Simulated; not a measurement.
# Charge state +3 of V_N in AlN (P6_3mc)

Aim: the structure, spin and electronic states of V_N in AlN (P6_3mc) with charge +3. The model is a cell of 72 host atoms with 1 N taken out.

Calculated with an electronic-structure code; plane-wave PAW DFT, r2SCAN; relaxation and single points of a defect supercell at fixed charge in a uniform background.

## (1) Set-up

The cell holds 71 atoms: 36 Al and 35 N. Its edges and angles: a = 9.320 Å, b = 9.320 Å, c = 9.956 Å, α = 90.0°, β = 90.0°, γ = 120.0°. It derives from AlN (space group P6_3mc). Nearest the centre at fractional (0.556, 0.444, 0.440): Al26 at 1.89 Å, Al57 at 1.89 Å, Al34 at 1.89 Å, Al33 at 1.90 Å, N32 at 3.07 Å, N63 at 3.07 Å, N39 at 3.07 Å, N28 at 3.07 Å. The cell carries charge +3.

Coordinates:

```xyz
71
Lattice="9.3196 0.0000 0.0000 -4.6598 8.0710 0.0000 0.0000 0.0000 9.9565" Properties=species:S:1:pos:R:3 pbc="T T T"
Al    1.5533    0.8968    2.4852
Al    0.0000    1.7936    4.9743
N     1.5533    0.8968    4.3848
N     0.0000    1.7936    1.8957
Al    1.5533    0.8968    7.4634
Al    0.0000    1.7936    9.9525
N     1.5533    0.8968    9.3631
N     0.0000    1.7936    6.8739
Al    0.0000    3.5871    2.4852
Al   -1.5533    4.4839    4.9743
N     0.0000    3.5871    4.3848
N    -1.5533    4.4839    1.8957
Al    0.0000    3.5871    7.4634
Al   -1.5533    4.4839    9.9525
N     0.0000    3.5871    9.3631
N    -1.5533    4.4839    6.8739
Al   -1.5533    6.2774    2.4852
Al   -3.1065    7.1742    4.9743
N    -1.5533    6.2774    4.3848
N    -3.1065    7.1742    1.8957
Al   -1.5533    6.2774    7.4634
Al   -3.1065    7.1742    9.9525
N    -1.5533    6.2774    9.3631
N    -3.1065    7.1742    6.8739
Al    4.6598    0.8968    2.4852
Al    3.1065    1.7936    4.9743
N     4.6598    0.8968    4.3848
N     3.1065    1.7936    1.8957
Al    4.6598    0.8968    7.4634
Al    3.1065    1.7936    9.9525
N     4.6598    0.8968    9.3631
N     3.1065    1.7936    6.8739
Al    3.1065    3.5871    2.4852
Al    1.5533    4.4839    4.9743
N     1.5533    4.4839    1.8957
Al    3.1065    3.5871    7.4634
Al    1.5533    4.4839    9.9525
N     3.1065    3.5871    9.3631
N     1.5533    4.4839    6.8739
Al    1.5533    6.2774    2.4852
Al    0.0000    7.1742    4.9743
N     1.5533    6.2774    4.3848
N     0.0000    7.1742    1.8957
Al    1.5533    6.2774    7.4634
Al    0.0000    7.1742    9.9525
N     1.5533    6.2774    9.3631
N     0.0000    7.1742    6.8739
Al    7.7663    0.8968    2.4852
Al    6.2130    1.7936    4.9743
N     7.7663    0.8968    4.3848
N     6.2130    1.7936    1.8957
Al    7.7663    0.8968    7.4634
Al    6.2130    1.7936    9.9525
N     7.7663    0.8968    9.3631
N     6.2130    1.7936    6.8739
Al    6.2130    3.5871    2.4852
Al    4.6598    4.4839    4.9743
N     6.2130    3.5871    4.3848
N     4.6598    4.4839    1.8957
Al    6.2130    3.5871    7.4634
Al    4.6598    4.4839    9.9525
N     6.2130    3.5871    9.3631
N     4.6598    4.4839    6.8739
Al    4.6598    6.2774    2.4852
Al    3.1065    7.1742    4.9743
N     4.6598    6.2774    4.3848
N     3.1065    7.1742    1.8957
Al    4.6598    6.2774    7.4634
Al    3.1065    7.1742    9.9525
N     4.6598    6.2774    9.3631
N     3.1065    7.1742    6.8739
```

The host's dielectric constants go in as inputs: (4.49, 4.49, 4.72) for the electrons alone, (8.15, 8.15, 9.65) with the ions, computed on the host (DFPT, PBEsol, on the r2SCAN cell), and a cell off the functional's own equilibrium shifts the ionic part.

The cell's shortest repeat is 9.3 Å.

## (2) Geometry, r2SCAN

Each atom starts 0.05 Å or so off its site in a random direction: a symmetric start keeps its symmetry, and would miss off-centre moves and Jahn–Teller distortions. Forces are taken at one point at (¼, ¼, ¼). The cell holds 3 electrons fewer than the neutral one, with a uniform background that keeps it neutral on the whole.

The input, qp3.relax/input.yaml:

```yaml
crystal:
  lattice:
    - [9.31956554, 9.0e-08, 0.0]
    - [-4.65978284, 8.07098046, 0.0]
    - [0.0, 0.0, 9.95647772]
  atoms:
    - { symbol: Al, position: [0.22222222, 0.11111111, 0.24960167] }
    - { symbol: Al, position: [0.11111111, 0.22222222, 0.49960167] }
    - { symbol: "N", position: [0.22222222, 0.11111111, 0.44039833] }
    - { symbol: "N", position: [0.11111111, 0.22222222, 0.19039833] }
    - { symbol: Al, position: [0.22222222, 0.11111111, 0.74960167] }
    - { symbol: Al, position: [0.11111111, 0.22222222, 0.99960167] }
    - { symbol: "N", position: [0.22222222, 0.11111111, 0.94039833] }
    - { symbol: "N", position: [0.11111111, 0.22222222, 0.69039833] }
    - { symbol: Al, position: [0.22222222, 0.44444444, 0.24960167] }
    - { symbol: Al, position: [0.11111111, 0.55555556, 0.49960167] }
    - { symbol: "N", position: [0.22222222, 0.44444444, 0.44039833] }
    - { symbol: "N", position: [0.11111111, 0.55555556, 0.19039833] }
    - { symbol: Al, position: [0.22222222, 0.44444444, 0.74960167] }
    - { symbol: Al, position: [0.11111111, 0.55555556, 0.99960167] }
    - { symbol: "N", position: [0.22222222, 0.44444444, 0.94039833] }
    - { symbol: "N", position: [0.11111111, 0.55555556, 0.69039833] }
    - { symbol: Al, position: [0.22222222, 0.77777778, 0.24960167] }
    - { symbol: Al, position: [0.11111111, 0.88888889, 0.49960167] }
    - { symbol: "N", position: [0.22222222, 0.77777778, 0.44039833] }
    - { symbol: "N", position: [0.11111111, 0.88888889, 0.19039833] }
    - { symbol: Al, position: [0.22222222, 0.77777778, 0.74960167] }
    - { symbol: Al, position: [0.11111111, 0.88888889, 0.99960167] }
    - { symbol: "N", position: [0.22222222, 0.77777778, 0.94039833] }
    - { symbol: "N", position: [0.11111111, 0.88888889, 0.69039833] }
    - { symbol: Al, position: [0.55555556, 0.11111111, 0.24960167] }
    - { symbol: Al, position: [0.44444444, 0.22222222, 0.49960167] }
    - { symbol: "N", position: [0.55555556, 0.11111111, 0.44039833] }
    - { symbol: "N", position: [0.44444444, 0.22222222, 0.19039833] }
    - { symbol: Al, position: [0.55555556, 0.11111111, 0.74960167] }
    - { symbol: Al, position: [0.44444444, 0.22222222, 0.99960167] }
    - { symbol: "N", position: [0.55555556, 0.11111111, 0.94039833] }
    - { symbol: "N", position: [0.44444444, 0.22222222, 0.69039833] }
    - { symbol: Al, position: [0.55555556, 0.44444444, 0.24960167] }
    - { symbol: Al, position: [0.44444444, 0.55555556, 0.49960167] }
    - { symbol: "N", position: [0.44444444, 0.55555556, 0.19039833] }
    - { symbol: Al, position: [0.55555556, 0.44444444, 0.74960167] }
    - { symbol: Al, position: [0.44444444, 0.55555556, 0.99960167] }
    - { symbol: "N", position: [0.55555556, 0.44444444, 0.94039833] }
    - { symbol: "N", position: [0.44444444, 0.55555556, 0.69039833] }
    - { symbol: Al, position: [0.55555556, 0.77777778, 0.24960167] }
    - { symbol: Al, position: [0.44444444, 0.88888889, 0.49960167] }
    - { symbol: "N", position: [0.55555556, 0.77777778, 0.44039833] }
    - { symbol: "N", position: [0.44444444, 0.88888889, 0.19039833] }
    - { symbol: Al, position: [0.55555556, 0.77777778, 0.74960167] }
    - { symbol: Al, position: [0.44444444, 0.88888889, 0.99960167] }
    - { symbol: "N", position: [0.55555556, 0.77777778, 0.94039833] }
    - { symbol: "N", position: [0.44444444, 0.88888889, 0.69039833] }
    - { symbol: Al, position: [0.88888889, 0.11111111, 0.24960167] }
    - { symbol: Al, position: [0.77777778, 0.22222222, 0.49960167] }
    - { symbol: "N", position: [0.88888889, 0.11111111, 0.44039833] }
    - { symbol: "N", position: [0.77777778, 0.22222222, 0.19039833] }
    - { symbol: Al, position: [0.88888889, 0.11111111, 0.74960167] }
    - { symbol: Al, position: [0.77777778, 0.22222222, 0.99960167] }
    - { symbol: "N", position: [0.88888889, 0.11111111, 0.94039833] }
    - { symbol: "N", position: [0.77777778, 0.22222222, 0.69039833] }
    - { symbol: Al, position: [0.88888889, 0.44444444, 0.24960167] }
    - { symbol: Al, position: [0.77777778, 0.55555556, 0.49960167] }
    - { symbol: "N", position: [0.88888889, 0.44444444, 0.44039833] }
    - { symbol: "N", position: [0.77777778, 0.55555556, 0.19039833] }
    - { symbol: Al, position: [0.88888889, 0.44444444, 0.74960167] }
    - { symbol: Al, position: [0.77777778, 0.55555556, 0.99960167] }
    - { symbol: "N", position: [0.88888889, 0.44444444, 0.94039833] }
    - { symbol: "N", position: [0.77777778, 0.55555556, 0.69039833] }
    - { symbol: Al, position: [0.88888889, 0.77777778, 0.24960167] }
    - { symbol: Al, position: [0.77777778, 0.88888889, 0.49960167] }
    - { symbol: "N", position: [0.88888889, 0.77777778, 0.44039833] }
    - { symbol: "N", position: [0.77777778, 0.88888889, 0.19039833] }
    - { symbol: Al, position: [0.88888889, 0.77777778, 0.74960167] }
    - { symbol: Al, position: [0.77777778, 0.88888889, 0.99960167] }
    - { symbol: "N", position: [0.88888889, 0.77777778, 0.94039833] }
    - { symbol: "N", position: [0.77777778, 0.88888889, 0.69039833] }
  host:
    repeats: [3, 3, 2]
    atoms:
      - { symbol: Al, position: [0.66666667, 0.33333333, 0.49920333] }
      - { symbol: Al, position: [0.33333333, 0.66666667, 0.99920333] }
      - { symbol: "N", position: [0.66666667, 0.33333333, 0.88079667] }
      - { symbol: "N", position: [0.33333333, 0.66666667, 0.38079667] }
total_charge: 3
basis:
  ecutwfc: 500
  xc_grid: 2
hamiltonian:
  xc: r2scan
  pseudopotentials: { kind: paw, paw: { folder: soft_1 } }
kpoints:
  mp_grid: { grid: [1, 1, 1], shift: [0.25, 0.25, 0.25] }
scf:
  occupations: { method: fixed }
  max_iter: 60
output:
  forces: true
  charged_corrections:
    epsilon: [4.49, 4.49, 4.72]
    static_epsilon: [8.15, 8.15, 9.65]
    defect_position: [0.555556, 0.444444, 0.440398]
relax:
  f_tol: 0.02
  max_steps: 80
  random_displacement: { amplitude: 0.05, seed: 6720 }
checkpoint:
  write: "../qp3.relax.run"
  compress: false
  write_wavefunctions: true
  write_every: 100000
```

Launch:

```
dft run input.yaml --threads 4 --pin off --max-ram 7536MiB --backend cpu --events-out ev --progress --plain --runs-dir out
```

Numbers of over 12 decimals in the logs are rounded to 6 here.

Log:

```text
[... repeated set-up lines and file paths are left out, and long positions are rounded to six places ...]
Engine: dft, x86_64-unknown-linux-gnu
Pseudopotentials: kind: paw
Pseudopotential: Al, paw, valence charge 3, recommended cutoff 500 eV (meta_gga), soft_1/Al.paw
Pseudopotential: N, paw, valence charge 5, recommended cutoff 500 eV (meta_gga), soft_1/N.paw
Functional definition: r2SCAN
  parameter k0 = 0.174
  parameter k1 = 0.065
  parameter a1 = 4.9479
  exchange = r2scan_x(k0 = k0, k1 = k1, a1 = a1)
  correlation = r2scan_c
Crystal: 71 atoms, lattice volume = 748.907 Å³
Basis set: ecut = 500 eV, 18913 PW (Γ), exchange–correlation on 144×144×150 points (8 copies of the dense FFT grid, shifted against one another)
Bands: 211, of which v1, the nominal top of the filled ones, is band 140 counted from 1 (139 counted from 0)
Symmetry: 1 space group operations
k-points: 1
Non-local potential: Al, projectors of the file, l = 0: 2, l = 1: 2, l = 2: 1
Non-local potential: N, projectors of the file, l = 0: 2, l = 1: 2, l = 2: 1
PAW form: soft (Blöchl's): semilocal exchange-correlation on the pseudo side does not see the compensation charge
PAW frozen core: Al, regenerated for the run's functional (the file was generated under x = pbe(κ = 0.804, μ = 0.219515), c = pbe(β = 0.066725))
PAW frozen core: N, regenerated for the run's functional (the file was generated under x = pbe(κ = 0.804, μ = 0.219515), c = pbe(β = 0.066725))
PAW one-centre angular grid: Al, 302 points (default); XC on 160 Gauss nodes
PAW one-centre angular grid: N, 302 points (default); XC on 160 Gauss nodes
Initial density: superposition of atomic densities (chi_scale 0.1, normalization cell, long waves kept (reshape's long-wave potential 0.20 eV rms))
Initial wavefunctions: pseudopotential atomic-orbital guess
Functional: x = r2scan, c = r2scan; τ floored in thin density (d = 2e-4 eV/Å³)
SCF iter   1: F=—  HF=-33105.222452 eV  |F-HF|=—  |Δ(HF+E_count)|=         —  Δρ=1.46e-1  dr2=2.10e2  dr2_τ=2.08e1  ethr=3.10e-3  ⟨swp⟩=4.0  Hψ=660  notcnv=0  defer=67
preconditioner: auto → Resta (q_TF=auto, 2.316 Å⁻¹)  ε∞=3.2  [insulator: Δε(μ)=2.509 eV  Ē_g=15.171 eV  n_scr=144 (ndim 8)  ℏωp=22.7 eV  f_vac=0.000  ε∞_Penn≈3.2]
SCF iter   2: F=—  HF=-33053.120847 eV  |F-HF|=—  |Δ(HF+E_count)|=    5.21e1  Δρ=4.85e-2  dr2=1.32e1  dr2_τ=5.11e0  ethr=3.10e-3  ⟨swp⟩=3.0  Hψ=418  notcnv=0  defer=67
SCF iter   3: F=—  HF=-33056.776131 eV  |F-HF|=—  |Δ(HF+E_count)|=    3.66e0  Δρ=2.86e-2  dr2=4.89e0  dr2_τ=2.61e-1  ethr=3.10e-3  ⟨swp⟩=3.0  Hψ=328  notcnv=0  defer=67
SCF iter   4: F=—  HF=-33057.925074 eV  |F-HF|=—  |Δ(HF+E_count)|=    1.15e0  Δρ=2.57e-2  dr2=9.18e0  dr2_τ=5.37e-1  ethr=1.75e-3  ⟨swp⟩=3.0  Hψ=257  notcnv=0  defer=68
SCF iter   5: F=—  HF=-33057.159237 eV  |F-HF|=—  |Δ(HF+E_count)|=   7.66e-1  Δρ=8.87e-3  dr2=9.82e-1  dr2_τ=6.13e-2  ethr=1.75e-3  ⟨swp⟩=3.0  Hψ=351  notcnv=0  defer=68
SCF iter   6: F=—  HF=-33057.031627 eV  |F-HF|=—  |Δ(HF+E_count)|=   1.28e-1  Δρ=4.28e-3  dr2=3.09e-1  dr2_τ=6.71e-3  ethr=3.51e-4  ⟨swp⟩=3.0  Hψ=255  notcnv=0  defer=67
SCF iter   7: F=—  HF=-33057.051647 eV  |F-HF|=—  |Δ(HF+E_count)|=   2.00e-2  Δρ=6.04e-3  dr2=7.48e-1  dr2_τ=1.69e-2  ethr=1.10e-4  ⟨swp⟩=3.0  Hψ=208  notcnv=0  defer=69  recentre
SCF iter   8: F=—  HF=-33057.003015 eV  |F-HF|=—  |Δ(HF+E_count)|=   4.86e-2  Δρ=2.33e-3  dr2=6.51e-2  dr2_τ=2.12e-3  ethr=1.10e-4  ⟨swp⟩=2.0  Hψ=221  notcnv=0  defer=69
SCF iter   9: F=—  HF=-33056.996278 eV  |F-HF|=—  |Δ(HF+E_count)|=   6.74e-3  Δρ=8.29e-4  dr2=8.13e-3  dr2_τ=3.82e-4  ethr=2.33e-5  ⟨swp⟩=3.0  Hψ=265  notcnv=0  defer=69
SCF iter  10: F=—  HF=-33056.995899 eV  |F-HF|=—  |Δ(HF+E_count)|=   3.79e-4  Δρ=7.18e-4  dr2=6.90e-3  dr2_τ=3.26e-4  ethr=2.90e-6  ⟨swp⟩=3.0  Hψ=280  notcnv=0  defer=69
SCF iter  11: F=—  HF=-33056.995150 eV  |F-HF|=—  |Δ(HF+E_count)|=   7.49e-4  Δρ=2.03e-4  dr2=5.05e-4  dr2_τ=3.94e-5  ethr=2.46e-6  ⟨swp⟩=3.0  Hψ=256  notcnv=0  defer=69
SCF iter  12: F=—  HF=-33056.995130 eV  |F-HF|=—  |Δ(HF+E_count)|=   2.06e-5  Δρ=8.86e-5  dr2=1.07e-4  dr2_τ=4.18e-6  ethr=1.80e-7  ⟨swp⟩=2.0  Hψ=250  notcnv=0  defer=69
SCF iter  13: F=—  HF=-33056.995131 eV  |F-HF|=—  |Δ(HF+E_count)|=   1.25e-6  Δρ=5.90e-5  dr2=6.99e-5  dr2_τ=1.43e-6  ethr=3.82e-8  ⟨swp⟩=2.0  Hψ=223  notcnv=0  defer=69
SCF iter  14: F=-33056.995124 eV  HF=-33056.995128 eV  |F-HF|=3.33e-6  |Δ(HF+E_count)|=   3.48e-6  Δρ=1.89e-5  dr2=4.47e-6  dr2_τ=3.58e-7  ethr=3.57e-9  ⟨swp⟩=2.0  Hψ=499  notcnv=0
SCF 1 converged in 14 iterations: F = -33056.995124 eV  dr2 = 4.47e-6
  greatest PAW one-centre occupation: 0.802 electrons in one spin orbital (limit 2), on the N atom at site 41 (counted from 0), in its partial waves of l = 0
relax step   1: F+E_penalty+E_count = -33056.99512434 eV  Δ(F+E_penalty+E_count) = +0.000e0 eV  max|allowed force component| = 1.864e0 eV/Å  Δτ_max = 0.0000 Å  (14 SCF iters, dr2 threshold 1.00e-5 eV, accepted)
[...]
relax step   2: F+E_penalty+E_count = -33059.17286969 eV  Δ(F+E_penalty+E_count) = -2.178e0 eV  max|allowed force component| = 2.167e0 eV/Å  Δτ_max = 0.1398 Å  (8 SCF iters, dr2 threshold 1.00e-4 eV, accepted)
relax step   3: F+E_penalty+E_count = -33061.07676413 eV  Δ(F+E_penalty+E_count) = -1.904e0 eV  max|allowed force component| = 1.281e0 eV/Å  Δτ_max = 0.1951 Å  (6 SCF iters, dr2 threshold 1.00e-4 eV, accepted)
relax step   4: F+E_penalty+E_count = -33061.43567431 eV  Δ(F+E_penalty+E_count) = -3.589e-1 eV  max|allowed force component| = 4.021e-1 eV/Å  Δτ_max = 0.1953 Å  (6 SCF iters, dr2 threshold 1.00e-4 eV, accepted)
relax step   5: F+E_penalty+E_count = -33061.50555510 eV  Δ(F+E_penalty+E_count) = -6.988e-2 eV  max|allowed force component| = 3.509e-1 eV/Å  Δτ_max = 0.1175 Å  (5 SCF iters, dr2 threshold 1.59e-5 eV, accepted)
relax step   6: F+E_penalty+E_count = -33061.53225533 eV  Δ(F+E_penalty+E_count) = -2.670e-2 eV  max|allowed force component| = 1.340e-1 eV/Å  Δτ_max = 0.0404 Å  (5 SCF iters, dr2 threshold 1.21e-5 eV, accepted)
relax step   7: F+E_penalty+E_count = -33061.53686316 eV  Δ(F+E_penalty+E_count) = -4.608e-3 eV  max|allowed force component| = 3.540e-2 eV/Å  Δτ_max = 0.0316 Å  (5 SCF iters, dr2 threshold 2.62e-6 eV, accepted)
relax step   8: F+E_penalty+E_count = -33061.53708534 eV  Δ(F+E_penalty+E_count) = -2.222e-4 eV  max|allowed force component| = 3.002e-2 eV/Å  Δτ_max = 0.0047 Å  (6 SCF iters, accepted)
[...]
relax step   9: F+E_penalty+E_count = -33061.53735807 eV  Δ(F+E_penalty+E_count) = -2.727e-4 eV  max|allowed force component| = 3.705e-3 eV/Å  Δτ_max = 0.0017 Å  (5 SCF iters, accepted)
NSCF: frozen V_eff on 1 k-points
the band table was solved once a step of the walk had ended and its energy, with any forces and stress, was formed, with the checks that follow a solve (1171 applications of the Hamiltonian). They found nothing against the state; [...]
iter 1 solved again at ethr=1.05e-11 eV; its pass at ethr=3.10e-3 eV (dr2=2.95e-8 eV) is discarded
SCF iter   1: F=—  HF=-33061.537358 eV  |F-HF|=—  |Δ(HF+E_count)|=         —  Δρ=1.94e-6  dr2=2.94e-8  dr2_τ=2.91e-9  ethr=1.05e-11  ⟨swp⟩=1.0  Hψ=587  notcnv=0
SCF iter   2: F=-33061.537358 eV  HF=-33061.537358 eV  |F-HF|=1.43e-9  |Δ(HF+E_count)|=   2.15e-9  Δρ=1.00e-6  dr2=7.93e-9  dr2_τ=4.02e-10  ethr=1.05e-11  ⟨swp⟩=3.0  Hψ=460  notcnv=0
SCF 10 converged in 2 iterations: F = -33061.537358 eV  dr2 = 7.93e-9
NSCF: frozen V_eff on 1 k-points
the band table was solved once a step of the walk had ended and its energy, with any forces and stress, was formed, with the checks that follow a solve (774 applications of the Hamiltonian). They found nothing against the state; [...]
SCF converged after 2 iterations
Free energy (F): -33061.537358 eV
Harris-Foulkes:  -33061.537358 eV  (|F-HF|=1.43e-9)
Internal energy: -33061.537358 eV  (E = F + TS)
E sigma→0 (E₀):  -33061.537358 eV
Fermi energy:    6.582684 eV
--- Per-component energies (eV) ---
  E_band       = 361.096111
  E_kinetic    = 5509.843817
  E_local      = -7851.539656  (includes V_loc(G=0)·N_el)
  E_nonlocal   = 1533.069197
  E_hartree    = 2966.672695
  E_xc         = -3379.440098
  E_vxc        = -4121.249391  (∫ρ·V_xc dr)
  E_paw        = -21647.277839  (= ΣΔE_a)
  E_vpaw       = -862.262371  (= ΣTr[D̂ρ^β])
  E_aug_tail   = 0.000414  (compensation charges beyond the density's cutoff)
  E_vtau       = 219.889006  (kinetic-family band-sum trace: ∫τ·v_τ [+ j·A + Jᵃ·Aᵃ] dr)
  E_ewald      = -10189.667228
  E_core_change = -3.198660  (= ΣΔE_core)
  E_smearing   = -0.000000  (= −TS)
  E_closure    = 0.000000  (closes the sum)
  E_deformation_potential = 51.285398  (in the stress; not in F)
  Σ components = -33061.537358   (vs F -33061.537358, Δ=0.00e0)
--- Forces (eV/Å), atoms counted from 1 ---
  atom   1  Al    -0.00029254     0.00094042    -0.00027292
  atom   2  Al     0.00013677    -0.00053802    -0.00022449
  [... 23 atoms left out ...]
  atom  26  Al     0.00113094     0.00113292    -0.00118269
  [... 1 atom left out ...]
  atom  28  N     -0.00120252     0.00158206    -0.00145219
  [... 3 atoms left out ...]
  atom  32  N     -0.00113815    -0.00117514     0.00221156
  atom  33  Al    -0.00043145    -0.00031190    -0.00225758
  atom  34  Al     0.00152175     0.00135590    -0.00046638
  atom  35  N     -0.00017431    -0.00193758     0.00003591
  [... 3 atoms left out ...]
  atom  39  N     -0.00088230    -0.00183220     0.00077701
  [... 17 atoms left out ...]
  atom  57  Al    -0.00057813     0.00014047    -0.00024031
  [... 1 atom left out ...]
  atom  59  N      0.00025798    -0.00123074     0.00147797
  [... 3 atoms left out ...]
  atom  63  N     -0.00021827    -0.00098293    -0.00005395
  [... 8 atoms left out ...]
  max |Σ_I F_I| component: 2.12e-2 eV/Å
--- Charged-cell corrections in eV (Makov–Payne, q = +3.000 e, ε = [8.150, 8.150, 9.650]) ---
  F (periodic)     = -33061.537358  (uncorrected; the corrections below are reported, never added to it)
  E_corr1          = +2.364997  (monopole, q²α_M/2ε̄L, of the cell on which ε is isotropic)
  F Makov-Payne    = -33059.172361  (F + E_corr1; no measured alignment; for a localised charge, not one spread in a band: unchecked)
  no potential alignment in this run, which stands beside a crystal: run the host's input off dft write-host-input, and read the two finished runs by dft place-levels (neither reads a slab, a wire or a sheet, whose cell leaves a vacuum)
--- Band table (eV) ---
  k-point 0: bands = ["-8.9016", "-8.6510", "-8.5611", "-8.4304", [... 203 left out ...] "17.6430", "17.6623", "17.6794", "17.7188"]
--- Relaxed structure (9 steps of the walk, 9 accepted, 0 SCFs on fresh bases) ---
  F+E_penalty+E_count = -33061.53735807 eV   max|allowed force component| = 3.705e-3 eV/Å
  atoms:
    - { symbol: Al, position: [0.221604, 0.111159, 0.246770] }
    - { symbol: Al, position: [0.109142, 0.220973, 0.500676] }
    [... 23 atoms left out ...]
    - { symbol: Al, position: [0.422605, 0.178216, 0.513665] }
    [... 1 atom left out ...]
    - { symbol: N, position: [0.443291, 0.218937, 0.188044] }
    [... 3 atoms left out ...]
    - { symbol: N, position: [0.445619, 0.223557, 0.692798] }
    - { symbol: Al, position: [0.555876, 0.444238, 0.183532] }
    - { symbol: Al, position: [0.422867, 0.577212, 0.513765] }
    - { symbol: N, position: [0.443412, 0.556666, 0.187983] }
    [... 3 atoms left out ...]
    - { symbol: N, position: [0.445771, 0.554415, 0.692855] }
    [... 17 atoms left out ...]
    - { symbol: Al, position: [0.821881, 0.577446, 0.513655] }
    [... 1 atom left out ...]
    - { symbol: N, position: [0.781165, 0.556814, 0.188011] }
    [... 3 atoms left out ...]
    - { symbol: N, position: [0.776556, 0.554459, 0.692802] }
    [... 8 atoms left out ...]
```

Wall time 3.1 min (4 threads of Intel Xeon Platinum 8259CL at 2.50GHz (Skylake/Cascade Lake), shared host); peak memory 1.6 GiB; 9.4 min of CPU time.

(Continued in part 2 of 2.)

[Logs are printed without paths, hosts, clocks, repeated set-up lines and the standing remarks that a program may print on its own settings, such as how far it seeks lower states.]

[Hosts, paths, dates, database ids (printed as entryN), source tags and the programs' standing remarks are cut or masked in the printed files.]

[A defect's name tells the site on which it was built; relaxed atoms can leave that site.]

[For some hosts the program warned that the k-mesh of the response run may be too coarse for force constants and the static dielectric constant; such warnings are not shown here.]
